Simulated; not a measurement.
## ScF3 (R-3c):H_i (−1), local modes and isotope shifts

Which modes are local to H_i in ScF3 (R-3c), and how do they shift with mass?

Program: an electronic-structure code. Level of theory: plane-wave PAW DFT, LDA; finite-displacement force constants among the atoms nearest to a defect, the others at rest. Results are calculated unless marked as measured.

### Step 1. Starting point

The cell holds 65 atoms: 16 Sc, 48 F and 1 H. Its edges and angles: a = 11.235 Å, b = 11.235 Å, c = 11.235 Å, α = 60.0°, β = 60.0°, γ = 60.0°. It derives from ScF3 (space group R-3c). Nearest the centre at fractional (0.131, 0.131, 0.131): H65 at 1.72 Å, F7 at 2.61 Å, F6 at 2.71 Å, F35 at 2.75 Å, F8 at 2.79 Å, F11 at 2.84 Å, F20 at 2.85 Å, F37 at 2.87 Å. The cell carries charge −1.

The cell's shortest repeat is 11.2 Å.

### Step 2. Vibrational modes, charge −1

Displacing only the atoms next to the defect is far cheaper than the whole cell and serves for modes that stay there; each atom costs up to six self-consistent solves.

The 8 atoms nearest to the defect's light atom are displaced in turn, the others stay at rest.

phon.qm1/input.yaml

```yaml
crystal:
  lattice:
    - [5.61863403, 3.2439199, 9.17259376]
    - [-5.61863403, 3.2439199, 9.17259376]
    - [0.0, -6.4878397, 9.1725938]
  atoms:
    - { symbol: Sc, position: [0.24857602897, 0.24794426015, 0.25288566248] }
    - { symbol: Sc, position: [0.00170527074, -0.0022938022, 0.00263395792] }
    - { symbol: F, position: [0.37346651882, 0.12544849559, 0.37899418648] }
    - { symbol: F, position: [0.13012868082, 0.38055574655, 0.36985675958] }
    - { symbol: F, position: [0.38251080309, 0.36463779614, 0.12089154092] }
    - { symbol: F, position: [0.12642490642, 0.3755667175, 0.12806020271] }
    - { symbol: F, position: [0.36864309228, 0.11394377935, 0.13666911957] }
    - { symbol: F, position: [0.11881012557, 0.1268765698, 0.38714989914] }
    - { symbol: Sc, position: [0.23154687335, 0.26629990528, 0.77141207527] }
    - { symbol: Sc, position: [0.00015762082, -0.00407330467, 0.5045955786] }
    - { symbol: F, position: [0.37936016587, 0.12245430454, 0.87512477892] }
    - { symbol: F, position: [0.12555693649, 0.47322562408, 0.77739339154] }
    - { symbol: F, position: [0.38948320848, 0.3586383149, 0.62898460651] }
    - { symbol: F, position: [0.12642364364, 0.36084500436, 0.62621218342] }
    - { symbol: F, position: [0.37097092246, 0.12234329457, 0.63631887306] }
    - { symbol: F, position: [0.12073071444, 0.12557019978, 0.87278341309] }
    - { symbol: Sc, position: [0.25006073377, 0.74601383233, 0.25468869212] }
    - { symbol: Sc, position: [0.01864641808, 0.4792079411, -0.01568694957] }
    - { symbol: F, position: [0.37945604037, 0.61315308977, 0.37486063796] }
    - { symbol: F, position: [0.13805694495, 0.87153089384, 0.37908779072] }
    - { symbol: F, position: [0.38228829099, 0.86338571562, 0.12381520359] }
    - { symbol: F, position: [0.12053504912, 0.87873455341, 0.13463044187] }
    - { symbol: F, position: [0.36186104349, 0.62077745712, 0.12995232322] }
    - { symbol: F, position: [0.11794697422, 0.62863115636, 0.38574024557] }
    - { symbol: Sc, position: [0.24923107483, 0.74492949583, 0.75597569027] }
    - { symbol: Sc, position: [0.00110340975, 0.49472938117, 0.50546823415] }
    - { symbol: F, position: [0.38553503609, 0.6156230566, 0.87013867197] }
    - { symbol: F, position: [0.13461566084, 0.86714087192, 0.88361754767] }
    - { symbol: F, position: [0.37419060774, 0.87103739627, 0.62756788493] }
    - { symbol: F, position: [0.11692899415, 0.87583023999, 0.63739237165] }
    - { symbol: F, position: [0.36657847094, 0.62503211377, 0.62559289429] }
    - { symbol: F, position: [0.12637628796, 0.62175376877, 0.89194864523] }
    - { symbol: Sc, position: [0.75142527016, 0.24798797272, 0.25292260279] }
    - { symbol: Sc, position: [0.4987835926, -0.00227473367, 0.00267672339] }
    - { symbol: F, position: [0.883215412, 0.11591892454, 0.3719484334] }
    - { symbol: F, position: [0.63473451023, 0.36701051726, 0.38349087418] }
    - { symbol: F, position: [0.86857078377, 0.37774553112, 0.12511744006] }
    - { symbol: F, position: [0.61625260058, 0.37608184212, 0.13745494568] }
    - { symbol: F, position: [0.86811977375, 0.12698251505, 0.1236378212] }
    - { symbol: F, position: [0.62504185102, 0.12333911508, 0.38137590295] }
    - { symbol: Sc, position: [0.75001803235, 0.24618807782, 0.75455014973] }
    - { symbol: Sc, position: [0.49514857482, 0.0014528333, 0.50905194624] }
    - { symbol: F, position: [0.87908714335, 0.11308264555, 0.87461268451] }
    - { symbol: F, position: [0.6393496489, 0.37082704354, 0.87979007751] }
    - { symbol: F, position: [0.88066562239, 0.36450079965, 0.62276765394] }
    - { symbol: F, position: [0.62075815852, 0.38054590181, 0.63491774163] }
    - { symbol: F, position: [0.86198196621, 0.12065512996, 0.62983386088] }
    - { symbol: F, position: [0.61734442932, 0.12980132055, 0.88589927455] }
    - { symbol: Sc, position: [0.75502735179, 0.74156949967, 0.24916717193] }
    - { symbol: Sc, position: [0.500151676, 0.4960645975, 0.00442135891] }
    - { symbol: F, position: [0.87378558211, 0.6207643718, 0.38176216473] }
    - { symbol: F, position: [0.62521645171, 0.87391049036, 0.37672091361] }
    - { symbol: F, position: [0.87918817945, 0.86918664705, 0.12736267016] }
    - { symbol: F, position: [0.62734424043, 0.8716994731, 0.12511546923] }
    - { symbol: F, position: [0.8790028937, 0.61431325122, 0.1282750477] }
    - { symbol: F, position: [0.62209266662, 0.62313177204, 0.37952666886] }
    - { symbol: Sc, position: [0.75069419475, 0.74514757652, 0.75588378509] }
    - { symbol: Sc, position: [0.4995050705, 0.49465244622, 0.50569938169] }
    - { symbol: F, position: [0.86284861136, 0.6243086851, 0.88980025279] }
    - { symbol: F, position: [0.62994585011, 0.88073427768, 0.87008494367] }
    - { symbol: F, position: [0.88176565857, 0.86481510217, 0.62205084679] }
    - { symbol: F, position: [0.62575720131, 0.86893245365, 0.62979372631] }
    - { symbol: F, position: [0.87047690236, 0.61176165007, 0.63884920076] }
    - { symbol: F, position: [0.61725862633, 0.62792118986, 0.88603252551] }
    - { symbol: H, position: [0.12480623152, 0.27804549927, -0.02741663027] }
  host:
    repeats: [2, 2, 2]
    atoms:
      - { symbol: Sc, position: [0.5, 0.5, 0.5] }
      - { symbol: Sc, position: [0.0, 0.0, 0.0] }
      # ... 6 more atoms of the perfect host
total_charge: -1
basis:
  ecutwfc: 420
  xc_grid: 2
hamiltonian:
  xc: lda
kpoints:
  mp_grid: { grid: [1, 1, 1] }
scf:
  occupations: { method: fermi_dirac, width: 0.01 }
  max_iter: 80
output: {}
checkpoint:
  read: "../qm1.relax_smeared.run"
  write: "../phon.qm1.run"
  compress: false
  write_wavefunctions: false
  write_every: 100000
phonons:
  supercell: [1, 1, 1]
  displaced_sites: [5, 8, 10, 11, 15, 17, 36, 64]
```

Run with:

```
$ dft run input.yaml --threads 4 --pin off --max-ram 7536MiB --backend cpu --events-out ev --progress --plain --runs-dir out
```

Numbers of over 12 decimals in the logs are rounded to 6 here.

Log:

```text
[... repeated set-up lines and file paths are left out, and long positions are rounded to six places ...]
Engine: dft, x86_64-unknown-linux-gnu
Pseudopotentials: kind: paw
Pseudopotential: Sc, paw, valence charge 11, recommended cutoff 420 eV (normal), Sc.paw
Pseudopotential: F, paw, valence charge 7, recommended cutoff 420 eV (normal), F.paw
Pseudopotential: H, paw, valence charge 1, recommended cutoff 420 eV (normal), H.paw
Functional definition: SPW92
  exchange = slater_x
  correlation = pw_c
Crystal: 65 atoms, lattice volume = 1003.100 Å³
Basis set: ecut = 420 eV, 19603 PW (Γ), exchange–correlation on 160×160×160 points (8 copies of the dense FFT grid, shifted against one another)
Bands: 322, of which v1, the nominal top of the filled ones, is band 257 counted from 1 (256 counted from 0)
Symmetry: 1 space group operations
k-points: 1
Non-local potential: Sc, projectors of the file, l = 0: 3, l = 1: 2, l = 2: 3, l = 3: 1
Non-local potential: F, projectors of the file, l = 0: 2, l = 1: 2, l = 2: 1
Non-local potential: H, projectors of the file, l = 0: 2, l = 1: 1
PAW form: soft (Blöchl's): semilocal exchange-correlation on the pseudo side does not see the compensation charge
PAW frozen core: Sc, regenerated for the run's functional, and the local potential with it (the file was generated under x = pbe(κ = 0.804, μ = 0.219515), c = pbe(β = 0.066725))
PAW frozen core: F, regenerated for the run's functional, and the local potential with it (the file was generated under x = pbe(κ = 0.804, μ = 0.219515), c = pbe(β = 0.066725))
PAW one-centre angular grid: Sc, 590 points (default); XC on 64 Gauss nodes
PAW one-centre angular grid: F, 110 points (default); XC on 64 Gauss nodes
PAW one-centre angular grid: H, 110 points (default); XC on 64 Gauss nodes
Initial density: read from a saved state, or passed on in memory by an earlier SCF of this step, an earlier step, the calling program or the single point that the run made first
Stability of the state it starts from, as read at its close in the unpolarized treatment: not read negative (Ritz values of 1 − χ₀K, real part plus size of imaginary part, from 1.1 to 1.3, by its mixing steps under no symmetry)
Initial wavefunctions: those read from a saved state, or passed on in memory by an earlier step or the calling program
Functional: x = slater, c = lda
iter 1 solved again at ethr=3.27e-12 eV; its pass at ethr=3.10e-3 eV (dr2=1.68e-8 eV) is discarded
SCF iter   1: F=—  HF=-71654.125411 eV  |F-HF|=—  |Δ(HF+E_count)|=         —  Δρ=1.39e-6  dr2=1.68e-8  ethr=3.27e-12  ⟨swp⟩=2.0  Hψ=877  notcnv=0
preconditioner: auto → Resta (q_TF=auto, 2.441 Å⁻¹)  ε∞=3.2  [insulator: Δε(μ)=3.122 eV  Ē_g=17.163 eV  σ=0.010 eV  W_gap=1.00  n_scr=258 (ndim 8)  ℏωp=25.7 eV  f_vac=0.270  D(μ)=0.00/eV (n_scr^D=0)  ε∞_Penn≈3.2]
SCF iter   2: F=—  HF=-71654.125411 eV  |F-HF|=—  |Δ(HF+E_count)|=   1.21e-9  Δρ=6.08e-7  dr2=5.44e-9  ethr=3.26e-12  ⟨swp⟩=2.0  Hψ=565  notcnv=0
SCF iter   3: F=—  HF=-71654.125411 eV  |F-HF|=—  |Δ(HF+E_count)|=   2.63e-9  Δρ=4.03e-7  dr2=1.97e-9  ethr=1.06e-12  ⟨swp⟩=2.0  Hψ=470  notcnv=0
SCF iter   4: F=—  HF=-71654.125411 eV  |F-HF|=—  |Δ(HF+E_count)|=  6.69e-10  Δρ=1.46e-7  dr2=2.72e-10  ethr=1.00e-12  ⟨swp⟩=2.0  Hψ=470  notcnv=0
SCF iter   5: F=-71654.125411 eV  HF=-71654.125411 eV  |F-HF|=0.00e0  |Δ(HF+E_count)|=  7.28e-11  Δρ=3.72e-8  dr2=1.34e-11  ethr=1.00e-12  ⟨swp⟩=4.0  Hψ=997  notcnv=0
SCF 1 converged in 5 iterations: F = -71654.125411 eV  dr2 = 1.34e-11
[...]
SCF 2 converged in 9 iterations: F = -71654.125358 eV  dr2 = 3.47e-12
[...]
SCF 3 converged in 4 iterations: F = -71654.125364 eV  dr2 = 5.23e-12
[...]
SCF 4 converged in 9 iterations: F = -71654.125355 eV  dr2 = 2.93e-12
[...]
SCF 5 converged in 4 iterations: F = -71654.125346 eV  dr2 = 3.12e-12
[...]
SCF 6 converged in 9 iterations: F = -71654.125359 eV  dr2 = 3.41e-12
[...]
SCF 7 converged in 4 iterations: F = -71654.125352 eV  dr2 = 4.75e-12
[...]
SCF 8 converged in 8 iterations: F = -71654.125402 eV  dr2 = 1.86e-12
[...]
SCF 9 converged in 4 iterations: F = -71654.125407 eV  dr2 = 4.44e-12
[...]
SCF 10 converged in 9 iterations: F = -71654.125376 eV  dr2 = 2.09e-12
[...]
SCF 11 converged in 4 iterations: F = -71654.125372 eV  dr2 = 3.84e-12
[...]
SCF 12 converged in 9 iterations: F = -71654.125391 eV  dr2 = 1.82e-12
[...]
SCF 13 converged in 4 iterations: F = -71654.125379 eV  dr2 = 2.58e-12
[...]
SCF 14 converged in 9 iterations: F = -71654.125396 eV  dr2 = 1.89e-12
[...]
SCF 45 converged in 4 iterations: F = -71654.125401 eV  dr2 = 5.98e-12
[...]
SCF 46 converged in 9 iterations: F = -71654.125373 eV  dr2 = 1.94e-12
[...]
SCF 47 converged in 4 iterations: F = -71654.125368 eV  dr2 = 4.01e-12
[...]
SCF 48 converged in 9 iterations: F = -71654.125391 eV  dr2 = 1.07e-12
[...]
SCF 49 converged in 4 iterations: F = -71654.125391 eV  dr2 = 2.23e-12
SCF converged after 5 iterations
Free energy (F): -71654.125411 eV
Harris-Foulkes:  -71654.125411 eV  (|F-HF|=0.00e0)
Internal energy: -71654.125411 eV  (E = F + TS)
E sigma→0 (E₀):  -71654.125411 eV
Fermi energy:    4.329270 eV
--- Per-component energies (eV) ---
  E_band       = -6191.563483
  E_kinetic    = 14072.807862
  E_local      = -53143.385229  (includes V_loc(G=0)·N_el)
  E_nonlocal   = 4928.338257
  E_hartree    = 19969.996826
  E_xc         = -5423.026423
  E_vxc        = -6941.648856  (∫ρ·V_xc dr)
  E_paw        = -23536.099623  (= ΣΔE_a)
  E_vpaw       = -5047.765682  (= ΣTr[D̂ρ^β])
  E_aug_tail   = 0.096652  (compensation charges beyond the density's cutoff)
  E_ewald      = -28533.168579
  E_core_change = 10.314847  (= ΣΔE_core)
  E_smearing   = -0.000000  (= −TS)
  E_closure    = -0.000000  (closes the sum)
  E_deformation_potential = -10.967216  (in the stress; not in F)
  Σ components = -71654.125411   (vs F -71654.125411, Δ=0.00e0)
--- Forces (eV/Å), atoms counted from 1 ---
  atom   1  Sc     0.00051703     0.00047713     0.00064021
  atom   2  Sc     0.00099488    -0.00107625    -0.00115137
  [... 3 atoms left out ...]
  atom   6  F     -0.00121358     0.00065360     0.00003326
  atom   7  F     -0.00069847    -0.00004017    -0.00058251
  atom   8  F     -0.00040807     0.00043809    -0.00031415
  [... 2 atoms left out ...]
  atom  11  F     -0.00107497     0.00109771    -0.00086291
  [... 8 atoms left out ...]
  atom  20  F      0.00027442    -0.00014092    -0.00001359
  atom  21  F     -0.00056186     0.00025218    -0.00036602
  atom  22  F     -0.00018422     0.00032360    -0.00027357
  [... 12 atoms left out ...]
  atom  35  F     -0.00044768     0.00017020    -0.00005591
  [... 1 atom left out ...]
  atom  37  F      0.00086519     0.00098260     0.00006341
  [... 27 atoms left out ...]
  atom  65  H     -0.00036636     0.00003183    -0.00177207
  max |Σ_I F_I| component: 8.69e-7 eV/Å
--- Band table (eV) ---
  k-point 0: bands = ["-45.7279", "-45.7250", "-45.6864", "-45.6835", [... 314 left out ...] "9.1166", "9.1243", "9.1719", "9.1876"]
--- Phonons: 48 displaced members + reference (amplitude 0.0025 Å, Σ member SCF iterations 309) ---
  symmetry images taken by strict's conditions (phonons.symmetry_images: auto; settled by no image being taken that strict refuses)
  force constants formed among 8 of 65 sites (F 5, Sc 8, F 10, F 11, F 15, Sc 17, F 36, H 64); the other 57 at rest. The modes move the named sites alone.
  the frequencies, the zero-point energy and the sums are of the block with the acoustic sum rule laid on its rows. Row sums over every site: 1.7e-4 eV/Å² at the most
  transpose residual: 1.1e-4 eV/Å²
  largest component of a force at the reference: 4.1e-3 eV/Å on a named site, 1.5e-3 eV/Å on a site at rest
  frequencies among the named sites at Γ of the cell (cm⁻¹): 112.73 134.19 136.21 138.64 153.08 170.00 171.54 173.44 181.92 221.45 232.26 302.43 315.16 319.23 321.21 420.35 436.04 494.15 498.75 509.54 540.98 694.75 1140.18 1245.94
  unstable modes among the named sites: 0
  frequencies as built, with no sum rule (cm⁻¹): 112.73 134.19 136.21 138.64 153.08 170.00 171.54 173.44 181.92 221.45 232.26 302.43 315.16 319.23 321.21 420.35 436.05 494.15 498.75 509.54 540.98 694.73 1140.18 1245.95
  zero-point energy: 0.561908 eV/cell   skipped modes (ω ≤ 0): 0
  not written: the harmonic force-constant file, the file of eigenvectors (these modes' are written with the force constants), the density of states and the dispersion, which are of every site
```

The job ended after 2.2 min (4 threads of Intel Xeon 6975P-C (Granite Rapids), shared host; peak memory 1.4 GiB; 8.2 min of CPU time).

In the SCF lines HF is the Harris–Foulkes energy and dr2 the Hartree energy of the density residual, in eV; the loop may stop once dr2 is under the threshold and the program's other checks hold. Hψ counts applications of the Hamiltonian.

Frequencies (cm⁻¹): 113, 134, 136, 139, 153, 170, 172, 173, 182, 221, 232, 302, 315, 319, 321, 420, 436, 494, 499, 510, 541, 695, 1140, 1246.

The highest modes, neighbours within 0.3 cm⁻¹ together, with the atoms that hold the largest share of the mass-weighted motion:

```
mode (cm⁻¹)  modes   mostly on  share
       1246      1         H65   0.98
       1140      1         H65   0.98
        695      1         H65   0.93
        541      1   4 F atoms   0.91
        510      1   4 F atoms   0.94
        499      1   4 F atoms   0.87
        494      1   4 F atoms   0.90
        436      1         F12   0.51
        420      1         F12   0.79
        321      1  2 Sc atoms   0.87
        319      1  2 Sc atoms   0.91
        315      1  2 Sc atoms   0.77
```

Displacements in the mode at 1246 cm⁻¹, the longest set to 1:

```
atom      x      y     z
 H65  -0.71  -0.41  0.58
```

The same force constants with one atom's mass changed (harmonic; one of equivalent atoms and modes; a selection: the three modes with most weight on each atom were tried, and rows pass where the shift fits the atom's share). 0.113 u is the muon, whose zero-point motion makes the harmonic value poor.

```
atom  mass (u)  new mass (u)  mode (cm⁻¹)  with the new mass (cm⁻¹)  old over new
 H65     1.008         0.113         1246                      3688         0.338
 H65     1.008         0.113         1140                      3370         0.338
 H65     1.008         0.113          695                      2010         0.346
 H65     1.008         2.014         1246                       890         1.399
 H65     1.008         2.014         1140                       815         1.398
 H65     1.008         2.014          695                       517         1.344
 H65     1.008         3.016         1246                       737         1.690
 H65     1.008         3.016         1140                       674         1.691
 H65     1.008         3.016          695                       432         1.607
```

### Step 3. Summary of results

| Quantity | Value |
| --- | --- |
| atoms displaced | 8 |
| highest modes | 1246, 1140, 695, 541 cm⁻¹ |
| highest mode lies on | H65, share 0.98 |

The highest mode among the displaced atoms lies at 1246 cm⁻¹, with a share of 0.98 on H65. More than 3 % above the host's highest zone-centre mode (693 cm⁻¹, from a linear-response run of the host's unit cell, which may be at another functional or a lower cutoff, so it is good to some per cent) lie 1246 cm⁻¹ (H65), 1140 cm⁻¹ (H65). A mode above the host's spectrum can't spread into the crystal, and holding atoms can only lower the highest mode, so that one is local unless the host has higher modes off the zone centre. In the relaxed cell the nearest neighbours of H65 are Sc18 at 2.00 Å, Sc9 at 2.00 Å and F12 at 2.19 Å. Whether the electrons beyond those of H⁺ bind to the hydrogen or fill the cell's lowest conduction state wasn't tested here; in the second case these are the modes of H⁺ beside free electrons. Deuterium moves the 1246 cm⁻¹ mode to 890 cm⁻¹, a ratio of 1.399 against √2 = 1.414 for a hydrogen on a fixed wall. Limits: harmonic modes at zero temperature, the far atoms held, one cell of 65 atoms sampled at the zone centre, and LDA's own bond lengths, which move frequencies by a few per cent.

[Logs are printed without paths, hosts, clocks, repeated set-up lines and the standing remarks that a program may print on its own settings, such as how far it seeks lower states.]

[Hosts, paths, dates, database ids (printed as entryN), source tags and the programs' standing remarks are cut or masked in the printed files.]

[For some hosts the program warned that the k-mesh of the response run may be too coarse for force constants and the static dielectric constant; such warnings are not shown here.]
